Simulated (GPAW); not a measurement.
**KF (Carobbiite): what the settings do to the optical spectrum**

Settings are changed, step by step, from a base run on KF (Carobbiite).

Calculated with GPAW 26.7.0; DFT, PBE, plane-wave PAW (GPAW data sets), scalar-relativistic, RPA, optical limit.

## Step 1: Starting point

Symmetry: Fm-3m, No. 225, cubic system. Conventional cell: a = 5.344 Å, b = 5.344 Å, c = 5.344 Å, α = 90.00°, β = 90.00°, γ = 90.00°. K has 6 F at 2.67 Å nearest. F has 6 K at 2.67 Å nearest. Farther neighbours and most contacts between anions are not listed.

As a file:

```
K F
1.0
     0.00000    2.67185    2.67185
     2.67185    0.00000    2.67185
     2.67185    2.67185    0.00000
K F
1 1
Direct
  0.00000 0.00000 0.00000
  0.50000 0.50000 0.50000
```

## Step 2: Ground state

First the ground state: is it a metal or has it a gap?

This step: DFT, PBE, plane-wave PAW (GPAW data sets), scalar-relativistic, ground state (GPAW 26.7.0).

File gs.py:

```python
from ase import Atoms
from ase.dft.bandgap import bandgap
from gpaw import GPAW, PW, FermiDirac

atoms = Atoms(['K', 'F'],
              cell=[[0.000000000000, 2.671850000000, 2.671850000000],
                    [2.671850000000, 0.000000000000, 2.671850000000],
                    [2.671850000000, 2.671850000000, 0.000000000000]],
              scaled_positions=[[0.000000000000, 0.000000000000, 0.000000000000],
                                [0.500000000000, 0.500000000000, 0.500000000000]],
              pbc=[True, True, True])
atoms.calc = GPAW(mode=PW(500), xc='PBE', kpts={'size': (7, 7, 7), 'gamma': True},
                  occupations=FermiDirac(0.05), maxiter=150, txt='gs.txt')
print('energy (eV)', atoms.get_potential_energy())
print('Fermi level (eV)', atoms.calc.get_fermi_level())
print('valence electrons', atoms.calc.get_number_of_electrons())
print('gap (eV)', bandgap(atoms.calc, output=None)[0])
print('direct gap (eV)', bandgap(atoms.calc, direct=True, output=None)[0])
atoms.calc.write('gs.gpw')
```

Run with:

```console
OMP_NUM_THREADS=1 python gs.py
```

Numbers of over 12 decimals in the logs are rounded to 6 here.

What it wrote:

```text
__  _  _
 | _ |_)|_||  |
 |__||  | ||/\| - 26.7.0

Versions:
  Python: 3.12.14
  ASE:    3.29.0
  Numpy:  2.5.5
  Scipy:  1.18.1
  Libxc:  7.0.0

Input parameters:
  mode=PW(ecut=500.0),
  kpts=MonkhorstPack(size=(7, 7, 7), gamma=True),
  maxiter=150,
  occupations=Occupations(name='fermi-dirac', width=0.05, fixmagmom=False),
  xc=XC(name='PBE')

Diagonalizing LCAO Hamiltonian
Converting LCAO to pw mode

[...]
|          1 |       -19.028 |     2.000 |
|          2 |        -9.732 |     2.000 |
[...]
|          7 |        -0.349 |     2.000 |
|          8 |         5.827 |     0.000 |

Gap: 6.176 eV
Transition (v -> c):
  (s=0, k=0, n=7, [0.00, 0.00, 0.00]) -> (s=0, k=0, n=8, [0.00, 0.00, 0.00])
No difference between direct/indirect transitions

--- standard output ---
energy (eV) -8.312970
Fermi level (eV) 1.445678
valence electrons 16.0
gap (eV) 6.175882
direct gap (eV) 6.175882
[key lines of the parts left out:]
Converged in 9 steps
Free energy:      -8.312970
dipole moment: (-19.464369, -19.464369, -19.464369)  # |e|*Ang
```

The job ended after 3.7 s (1 thread of Arm Neoverse V2, shared host; peak memory 0.13 GiB).

This step gave:

| Quantity | Value |
| --- | --- |
| energy | -8.313 eV |
| Fermi energy | 1.446 eV |
| gap on the k-mesh | 6.176 eV |
| direct gap on the mesh | 6.176 eV |
| electrons | 16 |

There is a gap, 6.18 eV on this mesh (points off the mesh can give less), so no carriers' term is needed.

## Step 3: Bands for the response

At the fixed density, many empty bands are solved on the mesh of the response, since the spectrum sums over them.

This step: DFT, PBE, plane-wave PAW (GPAW data sets), scalar-relativistic, bands at fixed density (GPAW 26.7.0).

File nscf.py:

```python
from ase.dft.bandgap import bandgap
from gpaw import GPAW, FermiDirac

calc = GPAW('gs.gpw').fixed_density(kpts={'size': (11, 11, 11), 'gamma': True}, nbands=35, convergence={'bands': 29},
                                    occupations=FermiDirac(0.001), txt='nscf.txt')
print('gap (eV)', bandgap(calc, output=None)[0])
print('direct gap (eV)', bandgap(calc, direct=True, output=None)[0])
print('top band over the Fermi level (eV)', min(calc.get_eigenvalues(kpt=k)[28] for k in range(len(calc.get_ibz_k_points()))) - calc.get_fermi_level())
calc.write('full.gpw', mode='all')
```

Run with:

```console
OMP_NUM_THREADS=1 python nscf.py
```

What it wrote:

```text
Diagonalizing LCAO Hamiltonian
Converting LCAO to pw mode
convergence criteria:
- Maximum integral of absolute [eigenst]ate change: 4e-08 eV^2 / valence electron
maximum number of iterations: 150

SCF iterations
|iter     |      energy | eigst |  dens |
|iter:   1||             | +3.45 |       |
|iter:   2||             | +1.95 |       |
|iter:   3||             | -0.09 |       |
[...]
|iter:   7||             | -5.62 |       |
|iter:   8||             | -6.61 |       |
|iter:   9||             | -7.43c|       |
SCF steps: 9
  __  _  _
 | _ |_)|_||  |
 |__||  | ||/\| - 26.7.0

Versions:
  Python: 3.12.14
  ASE:    3.29.0
  Numpy:  2.5.5
  Scipy:  1.18.1
  Libxc:  7.0.0

Input parameters:
  mode=PW(ecut=500.0),
  convergence={'bands': 29},
  gpts=array([20, 20, 20]),
  kpts=MonkhorstPack(size=(11, 11, 11), gamma=True),
  maxiter=150,
  nbands=35,
  occupations=Occupations(name='fermi-dirac', width=0.001, fixmagmom=False),
  parallel={},
  xc=XC(name='PBE')

--- standard output ---
gap (eV) 6.175882
direct gap (eV) 6.175882
top band over the Fermi level (eV) 31.869359
```

Run time: 24 s. Hardware: 1 thread; peak memory 0.17 GiB.

## Step 4: Dielectric function, RPA

Transitions between filled and empty bands, summed over the zone, give the optical response, so mesh, band count and broadening shape it.

The induced potential is part of this response.

This step: DFT, PBE, plane-wave PAW (GPAW data sets), scalar-relativistic, RPA, optical limit (GPAW 26.7.0).

File df.py:

```python
from gpaw.response.df import DielectricFunction

df = DielectricFunction('full.gpw', frequencies={'type': 'nonlinear', 'domega0': 0.03, 'omega2': 8},
                        ecut=60,
                        eta=0.1,
                        nbands=29,
                        txt='df.txt')
for direction in ['x']:
    df.get_dielectric_function(xc='RPA', direction=direction, filename=f'df_{direction}.csv')
```

Run with:

```console
OMP_NUM_THREADS=1 python df.py
```

What it wrote:

```text
Using integrator: PointIntegrator
NonLinearFrequencyDescriptor(from 0.000 to 64.819 eV, 497 points)
Nonperiodic BCs:  [False False False]
Using integrator: PointIntegrator
NonLinearFrequencyDescriptor(from 0.000 to 64.819 eV, 497 points)
Nonperiodic BCs:  [False False False]

Calculating chi0 body with:
    Ground state adapter containing:
    Number of spins: 1
    Number of kpoints: 1331
    Number of irreducible kpoints: 56
    Number of completely occupied states: 8
    Number of partially occupied states: 8

    Linear response parametrization:
    q_c: [0.0, 0.0, 0.0]
[...]
Calculating chi0 optical extensions with:
    Ground state adapter containing:
    Number of spins: 1
    Number of kpoints: 1331
    Number of irreducible kpoints: 56
    Number of completely occupied states: 8
    Number of partially occupied states: 8

    Linear response parametrization:
    Number of frequency points: 497
    Planewave cutoff: 60.0
    Number of bands: 29
    Number of planewaves: 51
    Broadening (eta): 0.1
Integrating chi0 head and wings.

Symmetries of q_c:
    Direct symmetries (Uq -> q): 48
    Indirect symmetries (TUq -> q): 0
In total 48 allowed symmetries.

56 groups of equivalent kpoints. 95.792637% reduction.

Integral kind: spectral function wings
```

Elapsed: 5.5 s, on 1 thread; peak memory 0.26 GiB.

This step gave:

```
electronic dielectric constant ε∞, mean over x, y and z (by symmetry where fewer were run) : 1.889
main peak of Im epsilon, first axis                                                        : 10.47 eV
```

The Im ε, E ∥ x has structure finer than the step of the table below, so its rows give means over 0.5 eV, whole bins alone (the curve runs from 0 to 21.9 eV). Peaks (eV: height): 7.91: 0.666, 10.45: 1.75, 11.79: 1.34, 13.43: 1.22, 15.05: 0.821, 15.83: 0.858, 18.85: 1.30.

Values under the direct gap are tails of Lorentzian lines. Table of Im ε, E ∥ x by photon energy; means over each step:

```
photon energy (eV)  Im ε, E ∥ x
               0.5       5.5e-4
               1.0      0.00111
               1.5      0.00172
               2.0      0.00239
               2.5      0.00315
               3.0      0.00406
               3.5      0.00520
               4.0      0.00669
               4.5      0.00881
               5.0       0.0122
               5.5       0.0191
               6.0       0.0545
               6.5        0.236
               7.0        0.399
               7.5        0.435
               8.0        0.511
               8.5        0.761
               9.0        0.960
               9.5         1.16
              10.0         1.39
              10.5         1.43
              11.0        0.661
              11.5         1.01
              12.0         1.12
              12.5        0.798
              13.0        0.886
              13.5         1.05
              14.0        0.667
              14.5        0.308
              15.0        0.652
              15.5        0.617
              16.0        0.750
              16.5        0.455
              17.0        0.510
              17.5        0.415
              18.0        0.610
              18.5        0.992
              19.0         1.17
              19.5        0.913
              20.0        0.662
              20.5        0.360
              21.0        0.378
              21.5        0.602
```

## Step 5: ALDA kernel

The adiabatic LDA kernel adds short-range exchange and correlation to the response; in crystals it binds no excitons.

This step: DFT, PBE, plane-wave PAW (GPAW data sets), scalar-relativistic, linear-response TDDFT with the ALDA kernel, optical limit (GPAW 26.7.0).

df.py, as its differences from that of step 4:

```diff
@@ -8,2 +8,2 @@
 for direction in ['x']:
-    df.get_dielectric_function(xc='RPA', direction=direction, filename=f'df_{direction}.csv')
+    df.get_dielectric_function(xc='ALDA', direction=direction, filename=f'df_{direction}.csv')
```

Run with:

```console
OMP_NUM_THREADS=1 python df.py
```

What it wrote:

```text
Using integrator: PointIntegrator
NonLinearFrequencyDescriptor(from 0.000 to 64.819 eV, 497 points)
Nonperiodic BCs:  [False False False]
Using integrator: PointIntegrator
NonLinearFrequencyDescriptor(from 0.000 to 64.819 eV, 497 points)
Nonperiodic BCs:  [False False False]

Calculating chi0 body with:
    Ground state adapter containing:
    Number of spins: 1
    Number of kpoints: 1331
    Number of irreducible kpoints: 56
    Number of completely occupied states: 8
    Number of partially occupied states: 8

    Linear response parametrization:
    q_c: [0.0, 0.0, 0.0]
[...]
Calculating chi0 optical extensions with:
    Ground state adapter containing:
    Number of spins: 1
    Number of kpoints: 1331
    Number of irreducible kpoints: 56
    Number of completely occupied states: 8
    Number of partially occupied states: 8

    Linear response parametrization:
    Number of frequency points: 497
    Planewave cutoff: 60.0
    Number of bands: 29
    Number of planewaves: 51
    Broadening (eta): 0.1
Integrating chi0 head and wings.

Symmetries of q_c:
    Direct symmetries (Uq -> q): 48
    Indirect symmetries (TUq -> q): 0
In total 48 allowed symmetries.

56 groups of equivalent kpoints. 95.792637% reduction.

Integral kind: spectral function wings
```

Elapsed: 6.5 s, on 1 thread; peak memory 0.48 GiB.

Numbers from this step:

```
electronic dielectric constant ε∞, mean over x, y and z (by symmetry where fewer were run) : 1.979
main peak of Im epsilon, first axis                                                        : 9.981 eV
centre of weight of the strongest loss peak in the window                                  : 13.72 eV
```

The Im ε has structure finer than the step of the table below, so its rows give means over 0.5 eV, whole bins alone (the curve runs from 0 to 21.9 eV). Peaks (eV: height): base run 7.91: 0.666, 10.45: 1.75, 11.79: 1.34, 13.43: 1.22, 15.05: 0.821, 15.83: 0.858, 18.85: 1.30; ALDA kernel 8.52: 1.10, 9.96: 1.72, 10.45: 1.70, 11.79: 1.25, 13.34: 1.34, 15.83: 0.885, 18.85: 1.56.

The runs together. Table of Im ε by photon energy; means over each step:

```
photon energy (eV)  base run  ALDA kernel
               0.5    5.5e-4       6.3e-4
               1.0   0.00111      0.00127
               1.5   0.00172      0.00197
               2.0   0.00239      0.00273
               2.5   0.00315      0.00362
               3.0   0.00406      0.00467
               3.5   0.00520      0.00599
               4.0   0.00669      0.00774
               4.5   0.00881       0.0102
               5.0    0.0122       0.0143
               5.5    0.0191       0.0226
               6.0    0.0545       0.0657
               6.5     0.236        0.288
               7.0     0.399        0.490
               7.5     0.435        0.541
               8.0     0.511        0.634
               8.5     0.761        0.952
               9.0     0.960         1.17
               9.5      1.16         1.35
              10.0      1.39         1.55
              10.5      1.43         1.35
              11.0     0.661        0.648
              11.5      1.01         1.09
              12.0      1.12        0.949
              12.5     0.798        0.855
              13.0     0.886         1.03
              13.5      1.05         1.13
              14.0     0.667        0.677
              14.5     0.308        0.319
              15.0     0.652        0.693
              15.5     0.617        0.651
              16.0     0.750        0.768
              16.5     0.455        0.478
              17.0     0.510        0.552
              17.5     0.415        0.462
              18.0     0.610        0.721
              18.5     0.992         1.20
              19.0      1.17         1.36
              19.5     0.913         1.00
              20.0     0.662        0.697
              20.5     0.360        0.425
              21.0     0.378        0.540
              21.5     0.602        0.884
```

ε∞ goes from 1.89 to 1.98 and the main peak goes from 10.5 to 9.98 eV, at about the same cost with the bands' step included (this step alone took 6.5 s, against 5.5 s).

## Step 6: Results

```
electronic dielectric constant ε∞, mean over x, y and z (by symmetry where fewer were run) (RPA) : 1.89
main peak of Im epsilon, first axis                                                              : 10.5 eV
```

ε∞ moves in “ALDA kernel” (+5 %). On the mesh the gap is 6.18 eV and the least direct gap 6.18 eV. In the base spectrum excitons and phonon-assisted transitions are missing; PBE gaps are as a rule too small, which pulls the onset down and ε∞ up. The sum runs over mesh points, so small or evenly spaced maxima can still be ripples of the mesh. In this version of GPAW the matrix elements of the optical limit are incomplete, which can lower ε − 1 by up to a tenth where first-row anions or d states rule, and shift it by more in d metals.

[Machine, clock and banner lines and Python warnings are left out of the logs.]

[Logs are printed without paths, hosts, clocks, repeated set-up lines and the standing remarks that a program may print on its own settings, such as how far it seeks lower states.]

[Hosts, paths, dates, database ids (printed as entryN), source tags and the programs' standing remarks are cut or masked in the printed files.]
